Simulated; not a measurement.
# CaNiN: which magnetic order is lowest, part 2 of 3

A self-consistent run ends on one state, which hangs on the start. Several orders of CaNiN are therefore started and their energies compared.

Plane-wave spin-polarised DFT; first run at LDA with U = 3.6 eV on Ni d; each input names its own settings.

So far, largest site moment (μB): step 2 (start 1: ferro ++) 0.182; step 3 (order 2, typed as antiferro +−) 0.176.

## Step 5: Order 4, typed as antiferro q=(0,0,1/2) +−+−

Level of this step: LDA with U = 3.6 eV on Ni d; plane-wave spin-polarised DFT, collinear, default PAW files, self-consistent single point.

A self-consistent run from these starting moments shows which magnetic state they lead to.

The shells start from the occupation matrices of the lowest run so far, in the hope that the orders share one orbital state.

This order needs a doubled cell of 12 atoms.

This run holds the same structure in another cell (a 7.162 → 3.581 Å, b 5.064 → 3.581 Å, c 7.010 → 14.019 Å, γ 45.0 → 90.0°).

input.yaml

```yaml
crystal:
  lattice:
    - [3.5809, 0.0, 0.0]
    - [0.0, 3.5809, 0.0]
    - [0.0, 0.0, 14.0192]
  atoms:
    - { symbol: Ca, position: [0.0, 0.0, 0.125] }
    - { symbol: Ca, position: [0.0, 0.0, 0.625] }
    - { symbol: Ca, position: [0.0, 0.0, 0.375] }
    - { symbol: Ca, position: [0.0, 0.0, 0.875] }
    - { symbol: Ni, position: [0.5, 0.5, 0.0], spin: 2.0 }
    - { symbol: Ni, position: [0.5, 0.5, 0.5], spin: -2.0 }
    - { symbol: Ni, position: [0.5, 0.5, 0.25], spin: 2.0 }
    - { symbol: Ni, position: [0.5, 0.5, 0.75], spin: -2.0 }
    - { symbol: "N", position: [0.0, 0.5, 0.0] }
    - { symbol: "N", position: [0.0, 0.5, 0.5] }
    - { symbol: "N", position: [0.5, 0.0, 0.25] }
    - { symbol: "N", position: [0.5, 0.0, 0.75] }
magnetization:
  spin_polarized: true
kpoints:
  mp_grid: { grid: [8, 8, 3] }
hamiltonian:
  xc: lda
  hubbard:
    occupation_matrices:
      a2_more:
        matrix:
          - [0.9354, 0.0, 0.0, 0.0701, 0.0]
          - [0.0, 0.912, 0.0, 0.0, 0.0]
          - [0.0, 0.0, 0.9751, 0.0, 0.0]
          - [0.0701, 0.0, 0.0, 0.8543, 0.0]
          - [0.0, 0.0, 0.0, 0.0, 0.8716]
      a2_less:
        matrix:
          - [0.9293, 0.0, 0.0, 0.0752, 0.0]
          - [0.0, 0.8012, 0.0, 0.0, 0.0]
          - [0.0, 0.0, 0.9727, 0.0, 0.0]
          - [0.0752, 0.0, 0.0, 0.8443, 0.0]
          - [0.0, 0.0, 0.0, 0.0, 0.8275]
      a3_more:
        matrix:
          - [0.9354, 0.0, 0.0, -0.0701, 0.0]
          - [0.0, 0.9751, 0.0, 0.0, 0.0]
          - [0.0, 0.0, 0.912, 0.0, 0.0]
          - [-0.0701, 0.0, 0.0, 0.8543, 0.0]
          - [0.0, 0.0, 0.0, 0.0, 0.8716]
      a3_less:
        matrix:
          - [0.9293, 0.0, 0.0, -0.0752, 0.0]
          - [0.0, 0.9727, 0.0, 0.0, 0.0]
          - [0.0, 0.0, 0.8012, 0.0, 0.0]
          - [-0.0752, 0.0, 0.0, 0.8443, 0.0]
          - [0.0, 0.0, 0.0, 0.0, 0.8275]
    sites:
      - { site: 4, l: d, u_eff: 3.6, starting_ns: [{ spin: up, occupation_matrix: a2_more }, { spin: down, occupation_matrix: a2_less }] }
      - { site: 5, l: d, u_eff: 3.6, starting_ns: [{ spin: up, occupation_matrix: a2_less }, { spin: down, occupation_matrix: a2_more }] }
      - { site: 6, l: d, u_eff: 3.6, starting_ns: [{ spin: up, occupation_matrix: a3_more }, { spin: down, occupation_matrix: a3_less }] }
      - { site: 7, l: d, u_eff: 3.6, starting_ns: [{ spin: up, occupation_matrix: a3_less }, { spin: down, occupation_matrix: a3_more }] }
    projectors: ortho-atomic
scf:
  occupations: { method: fermi_dirac, width: 0.1 }
  lower_state_search: "off"
checkpoint:
  write: ground.run
  compress: false
  write_wavefunctions: false
  write_every: 100000
```

The run is started by

```sh
> dft run input.yaml --threads 4 --pin off --max-ram 8192MiB --backend cpu --events-out ev --progress --plain --runs-dir out
```

Numbers of over 12 decimals in the logs are rounded to 6 here.

The program printed:

```text
[...]
Crystal: 12 atoms, lattice volume = 179.766 Å³
Basis set: ecut = 420 eV, 3475 PW (Γ)
Bands: 84, of which v1, the nominal top of the filled ones, is band 66 counted from 1 (65 counted from 0)
Symmetry: 8 space group operations
[...]
k-points: 30 of 192 (time reversal used)
[...]
Starting moments: Σ|m| = 8 μB on 4 of 12 sites
[...]
Free energy (F): -31682.019882 eV
[...]
Internal energy: -31681.839096 eV  (E = F + TS)
E sigma→0 (E₀):  -31681.929489 eV
Entropy (-TS):   -0.180787 eV (-15.066 meV/atom)
Fermi energy:    9.795884 eV
[...]
--- Specified on-site occupations, and those of the state reported ---
  electrons in the specified blocks: 35.6936 specified, 35.6939 found
[...]
Occupation matrices written to <dir>
[key lines of the parts left out:]
SCF converged after 20 iterations
Magnetization: 0.0000 μB (66.0000 up, 66.0000 down)
```

It took 24 s on 4 threads of Arm Neoverse V2, shared host; peak memory 0.99 GiB; 92 s of CPU time.

The run ends antiferromagnetic, with moments up to 0.184 μB.

## Step 6: Order 5, typed as antiferro q=(0,1/2,1/2) +−+−

A self-consistent run from these starting moments shows which magnetic state they lead to.

The shells start from the occupation matrices of the lowest run so far, in the hope that the orders share one orbital state.

This order needs a doubled cell of 12 atoms.

This run holds the same structure in another cell (b 3.581 → 7.162 Å, c 14.019 → 7.871 Å, α 90.0 → 62.9°).

input.yaml, the sections that differ from step 5:

```yaml
crystal:
  lattice:
    - [3.5809, 0.0, 0.0]
    - [0.0, 7.1618, 0.0]
    - [0.0, 3.5809, 7.0096]
  atoms:
    - { symbol: Ca, position: [0.0, 0.875, 0.25] }
    - { symbol: Ca, position: [0.0, 0.375, 0.25] }
    - { symbol: Ca, position: [0.0, 0.625, 0.75] }
    - { symbol: Ca, position: [0.0, 0.125, 0.75] }
    - { symbol: Ni, position: [0.5, 0.25, 0.0], spin: 2.0 }
    - { symbol: Ni, position: [0.5, 0.75, 0.0], spin: -2.0 }
    - { symbol: Ni, position: [0.5, 0.0, 0.5], spin: 2.0 }
    - { symbol: Ni, position: [0.5, 0.5, 0.5], spin: -2.0 }
    - { symbol: "N", position: [0.0, 0.25, 0.0] }
    - { symbol: "N", position: [0.0, 0.75, 0.0] }
    - { symbol: "N", position: [0.5, 0.75, 0.5] }
    - { symbol: "N", position: [0.5, 0.25, 0.5] }
kpoints:
  mp_grid: { grid: [8, 5, 5] }
# magnetization, hamiltonian, scf, checkpoint: as in step 5
```

The program printed:

```text
[...]
Crystal: 12 atoms, lattice volume = 179.766 Å³
Basis set: ecut = 420 eV, 3487 PW (Γ)
Bands: 84, of which v1, the nominal top of the filled ones, is band 66 counted from 1 (65 counted from 0)
Symmetry: 4 space group operations
[...]
k-points: 45 of 200 (time reversal used)
[...]
Starting moments: Σ|m| = 8 μB on 4 of 12 sites
[...]
Free energy (F): -31682.025887 eV
[...]
Internal energy: -31681.851683 eV  (E = F + TS)
E sigma→0 (E₀):  -31681.938785 eV
Entropy (-TS):   -0.174204 eV (-14.517 meV/atom)
Fermi energy:    9.791056 eV
[...]
--- Specified on-site occupations, and those of the state reported ---
  electrons in the specified blocks: 35.6936 specified, 35.6987 found
[...]
Occupation matrices written to <dir>
[key lines of the parts left out:]
SCF converged after 24 iterations
Magnetization: 0.0000 μB (66.0000 up, 66.0000 down)
```

Elapsed: 37 s, on 4 threads; peak memory 1.2 GiB; 2.4 min of CPU time.

The run ends antiferromagnetic, with moments up to 0.223 μB; some typed moments fell under 0.15 μB, 0.492 meV an atom below the first run in free energy.

## Step 7: Start 6: ferro ++

The same order again, its shells started from the orbital state of the lowest run.

input.yaml

```yaml
crystal:
  lattice:
    - [3.5809, 0.0, 0.0]
    - [0.0, 3.5809, 0.0]
    - [0.0, 0.0, 7.0096]
  atoms:
    - { symbol: Ca, position: [0.0, 0.0, 0.25] }
    - { symbol: Ca, position: [0.0, 0.0, 0.75] }
    - { symbol: Ni, position: [0.5, 0.5, 0.0], spin: 2.0 }
    - { symbol: Ni, position: [0.5, 0.5, 0.5], spin: 2.0 }
    - { symbol: "N", position: [0.0, 0.5, 0.0] }
    - { symbol: "N", position: [0.5, 0.0, 0.5] }
magnetization:
  spin_polarized: true
kpoints:
  mp_grid: { grid: [8, 8, 6] }
hamiltonian:
  xc: lda
  hubbard:
    occupation_matrices:
      a2_more:
        matrix:
          - [0.9352, 0.0, 0.0, 0.0704, 0.0]
          - [0.0, 0.916, 0.0, 0.0, 0.0]
          - [0.0, 0.0, 0.975, 0.0, 0.0]
          - [0.0704, 0.0, 0.0, 0.8541, 0.0]
          - [0.0, 0.0, 0.0, 0.0, 0.8874]
      a2_less:
        matrix:
          - [0.9299, 0.0, 0.0, 0.0747, 0.0]
          - [0.0, 0.7965, 0.0, 0.0, 0.0]
          - [0.0, 0.0, 0.9726, 0.0, 0.0]
          - [0.0747, 0.0, 0.0, 0.8447, 0.0]
          - [0.0, 0.0, 0.0, 0.0, 0.8114]
      a3_more:
        matrix:
          - [0.9326, 0.0, 0.0, -0.0725, 0.0]
          - [0.0, 0.9739, 0.0, 0.0, 0.0]
          - [0.0, 0.0, 0.8544, 0.0, 0.0]
          - [-0.0725, 0.0, 0.0, 0.8491, 0.0]
          - [0.0, 0.0, 0.0, 0.0, 0.8533]
      a3_less:
        matrix:
          - [0.9326, 0.0, 0.0, -0.0725, 0.0]
          - [0.0, 0.9739, 0.0, 0.0, 0.0]
          - [0.0, 0.0, 0.8544, 0.0, 0.0]
          - [-0.0725, 0.0, 0.0, 0.8491, 0.0]
          - [0.0, 0.0, 0.0, 0.0, 0.8533]
    sites:
      - { site: 2, l: d, u_eff: 3.6, starting_ns: [{ spin: up, occupation_matrix: a2_more }, { spin: down, occupation_matrix: a2_less }] }
      - { site: 3, l: d, u_eff: 3.6, starting_ns: [{ spin: up, occupation_matrix: a3_more }, { spin: down, occupation_matrix: a3_less }] }
    projectors: ortho-atomic
scf:
  occupations: { method: fermi_dirac, width: 0.1 }
  lower_state_search: "off"
checkpoint:
  write: ground.run
  compress: false
  write_wavefunctions: false
  write_every: 100000
```

The program printed:

```text
Warning: crystal.symmetry: narrowed to the stabiliser of the occupation matrices — unitary ops 16 → 8; lowered by the specified shells (site 2, l: d), (site 3, l: d); largest admitted image defect 8.9e-16, smallest excluded 6.2e-2 — at a splitting's scale: the group the occupation matrices' own texture admits
[...]
Crystal: 6 atoms, lattice volume = 89.883 Å³
Basis set: ecut = 420 eV, 1747 PW (Γ)
[...]
Free energy (F): -15841.009994 eV
[...]
Internal energy: -15840.918564 eV  (E = F + TS)
E sigma→0 (E₀):  -15840.964279 eV
Entropy (-TS):   -0.091430 eV (-15.238 meV/atom)
Fermi energy:    9.792523 eV
[...]
--- Specified on-site occupations, and those of the state reported ---
  electrons in the specified blocks: 17.8494 specified, 17.8469 found
[...]
Occupation matrices written to <dir>
[key lines of the parts left out:]
SCF converged after 28 iterations
Magnetization: 0.5232 μB (33.2616 up, 32.7384 down)
```

Run time: 21 s. Hardware: 4 threads; peak memory 0.83 GiB.

The run ends ferromagnetic, with moments up to 0.182 μB.

It ends on the same state as the earlier run of this order.

## Step 8: Run 7 (antiferro q=(0,0,1/2) +−+−)

An open shell under U can end in several orbital states, so this order is run again from the occupation matrices of the lowest run so far.

input.yaml: that of step 7 with these lines changed.

```diff
@@ -4,10 +4,16 @@
     - [0.0, 3.5809, 0.0]
-    - [0.0, 0.0, 7.0096]
+    - [0.0, 0.0, 14.0192]
   atoms:
-    - { symbol: Ca, position: [0.0, 0.0, 0.25] }
-    - { symbol: Ca, position: [0.0, 0.0, 0.75] }
+    - { symbol: Ca, position: [0.0, 0.0, 0.125] }
+    - { symbol: Ca, position: [0.0, 0.0, 0.625] }
+    - { symbol: Ca, position: [0.0, 0.0, 0.375] }
+    - { symbol: Ca, position: [0.0, 0.0, 0.875] }
     - { symbol: Ni, position: [0.5, 0.5, 0.0], spin: 2.0 }
-    - { symbol: Ni, position: [0.5, 0.5, 0.5], spin: 2.0 }
+    - { symbol: Ni, position: [0.5, 0.5, 0.5], spin: -2.0 }
+    - { symbol: Ni, position: [0.5, 0.5, 0.25], spin: 2.0 }
+    - { symbol: Ni, position: [0.5, 0.5, 0.75], spin: -2.0 }
     - { symbol: "N", position: [0.0, 0.5, 0.0] }
-    - { symbol: "N", position: [0.5, 0.0, 0.5] }
+    - { symbol: "N", position: [0.0, 0.5, 0.5] }
+    - { symbol: "N", position: [0.5, 0.0, 0.25] }
+    - { symbol: "N", position: [0.5, 0.0, 0.75] }
 magnetization:
@@ -15,3 +21,3 @@
 kpoints:
-  mp_grid: { grid: [8, 8, 6] }
+  mp_grid: { grid: [8, 8, 3] }
 hamiltonian:
@@ -49,4 +55,6 @@
     sites:
-      - { site: 2, l: d, u_eff: 3.6, starting_ns: [{ spin: up, occupation_matrix: a2_more }, { spin: down, occupation_matrix: a2_less }] }
-      - { site: 3, l: d, u_eff: 3.6, starting_ns: [{ spin: up, occupation_matrix: a3_more }, { spin: down, occupation_matrix: a3_less }] }
+      - { site: 4, l: d, u_eff: 3.6, starting_ns: [{ spin: up, occupation_matrix: a2_more }, { spin: down, occupation_matrix: a2_less }] }
+      - { site: 5, l: d, u_eff: 3.6, starting_ns: [{ spin: up, occupation_matrix: a2_less }, { spin: down, occupation_matrix: a2_more }] }
+      - { site: 6, l: d, u_eff: 3.6, starting_ns: [{ spin: up, occupation_matrix: a3_more }, { spin: down, occupation_matrix: a3_less }] }
+      - { site: 7, l: d, u_eff: 3.6, starting_ns: [{ spin: up, occupation_matrix: a3_less }, { spin: down, occupation_matrix: a3_more }] }
     projectors: ortho-atomic
```

The program printed:

```text
[...]
Crystal: 12 atoms, lattice volume = 179.766 Å³
Basis set: ecut = 420 eV, 3475 PW (Γ)
Bands: 84, of which v1, the nominal top of the filled ones, is band 66 counted from 1 (65 counted from 0)
Symmetry: 4 space group operations
k-points: 50 of 192 (time reversal used)
[...]
Starting moments: Σ|m| = 8 μB on 4 of 12 sites
[...]
Free energy (F): -31682.019882 eV
[...]
Internal energy: -31681.839084 eV  (E = F + TS)
E sigma→0 (E₀):  -31681.929483 eV
Entropy (-TS):   -0.180798 eV (-15.067 meV/atom)
Fermi energy:    9.795868 eV
[...]
--- Specified on-site occupations, and those of the state reported ---
  electrons in the specified blocks: 35.6988 specified, 35.6940 found
[...]
Occupation matrices written to <dir>
[key lines of the parts left out:]
SCF converged after 23 iterations
Magnetization: 0.0000 μB (66.0000 up, 66.0000 down)
```

Wall time 41 s (4 threads); peak memory 1.3 GiB; 2.7 min of CPU time.

The run ends antiferromagnetic, with moments up to 0.184 μB.

It ends on the same state as the earlier run of this order.

## Step 9: Run 8 (antiferro +−)

An open shell under U can end in several orbital states, so this order is run again from the occupation matrices of the lowest run so far.

input.yaml

```yaml
crystal:
  lattice:
    - [3.5809, 0.0, 0.0]
    - [0.0, 3.5809, 0.0]
    - [0.0, 0.0, 7.0096]
  atoms:
    - { symbol: Ca, position: [0.0, 0.0, 0.25] }
    - { symbol: Ca, position: [0.0, 0.0, 0.75] }
    - { symbol: Ni, position: [0.5, 0.5, 0.0], spin: 2.0 }
    - { symbol: Ni, position: [0.5, 0.5, 0.5], spin: -2.0 }
    - { symbol: "N", position: [0.0, 0.5, 0.0] }
    - { symbol: "N", position: [0.5, 0.0, 0.5] }
magnetization:
  spin_polarized: true
kpoints:
  mp_grid: { grid: [8, 8, 6] }
hamiltonian:
  xc: lda
  hubbard:
    occupation_matrices:
      a2_more:
        matrix:
          - [0.9352, 0.0, 0.0, 0.0704, 0.0]
          - [0.0, 0.916, 0.0, 0.0, 0.0]
          - [0.0, 0.0, 0.975, 0.0, 0.0]
          - [0.0704, 0.0, 0.0, 0.8541, 0.0]
          - [0.0, 0.0, 0.0, 0.0, 0.8874]
      a2_less:
        matrix:
          - [0.9299, 0.0, 0.0, 0.0747, 0.0]
          - [0.0, 0.7965, 0.0, 0.0, 0.0]
          - [0.0, 0.0, 0.9726, 0.0, 0.0]
          - [0.0747, 0.0, 0.0, 0.8447, 0.0]
          - [0.0, 0.0, 0.0, 0.0, 0.8114]
      a3_more:
        matrix:
          - [0.9326, 0.0, 0.0, -0.0725, 0.0]
          - [0.0, 0.9739, 0.0, 0.0, 0.0]
          - [0.0, 0.0, 0.8544, 0.0, 0.0]
          - [-0.0725, 0.0, 0.0, 0.8491, 0.0]
          - [0.0, 0.0, 0.0, 0.0, 0.8533]
      a3_less:
        matrix:
          - [0.9326, 0.0, 0.0, -0.0725, 0.0]
          - [0.0, 0.9739, 0.0, 0.0, 0.0]
          - [0.0, 0.0, 0.8544, 0.0, 0.0]
          - [-0.0725, 0.0, 0.0, 0.8491, 0.0]
          - [0.0, 0.0, 0.0, 0.0, 0.8533]
    sites:
      - { site: 2, l: d, u_eff: 3.6, starting_ns: [{ spin: up, occupation_matrix: a2_more }, { spin: down, occupation_matrix: a2_less }] }
      - { site: 3, l: d, u_eff: 3.6, starting_ns: [{ spin: up, occupation_matrix: a3_less }, { spin: down, occupation_matrix: a3_more }] }
    projectors: ortho-atomic
scf:
  occupations: { method: fermi_dirac, width: 0.1 }
  lower_state_search: "off"
checkpoint:
  write: ground.run
  compress: false
  write_wavefunctions: false
  write_every: 100000
```

The program printed:

```text
[...]
Crystal: 6 atoms, lattice volume = 89.883 Å³
Basis set: ecut = 420 eV, 1747 PW (Γ)
Bands: 42, of which v1, the nominal top of the filled ones, is band 33 counted from 1 (32 counted from 0)
Symmetry: 8 space group operations
[...]
k-points: 100 of 384
[...]
Starting moments: Σ|m| = 4 μB on 2 of 6 sites
[...]
Free energy (F): -15841.009139 eV
[...]
Internal energy: -15840.916340 eV  (E = F + TS)
E sigma→0 (E₀):  -15840.962739 eV
Entropy (-TS):   -0.092799 eV (-15.466 meV/atom)
Fermi energy:    9.800014 eV
[...]
--- Specified on-site occupations, and those of the state reported ---
  electrons in the specified blocks: 17.8494 specified, 17.8475 found
[...]
Occupation matrices written to <dir>
[key lines of the parts left out:]
SCF converged after 26 iterations
Magnetization: -0.0001 μB (33.0000 up, 33.0000 down)
```

Run time: 19 s. Hardware: 4 threads; peak memory 0.84 GiB; 73 s of CPU time.

The run ends antiferromagnetic, with moments up to 0.176 μB, 0.143 meV an atom above the first run in free energy.

It ends on the same state as the earlier run of this order.

(Part 2 of 3 ends here.)

[Logs and program files are shortened in this print: banners, set-up blocks, solver, clock and traceback lines can be left out without a mark of their own.]

[Logs are printed without paths, hosts, clocks, repeated set-up lines and the standing remarks that a program may print on its own settings, such as how far it seeks lower states.]

[Hosts, paths, dates, database ids (printed as entryN), source tags and the programs' standing remarks are cut or masked in the printed files.]

[Where a cell is said to come from a database of computed structures, the database is the Materials Project.]
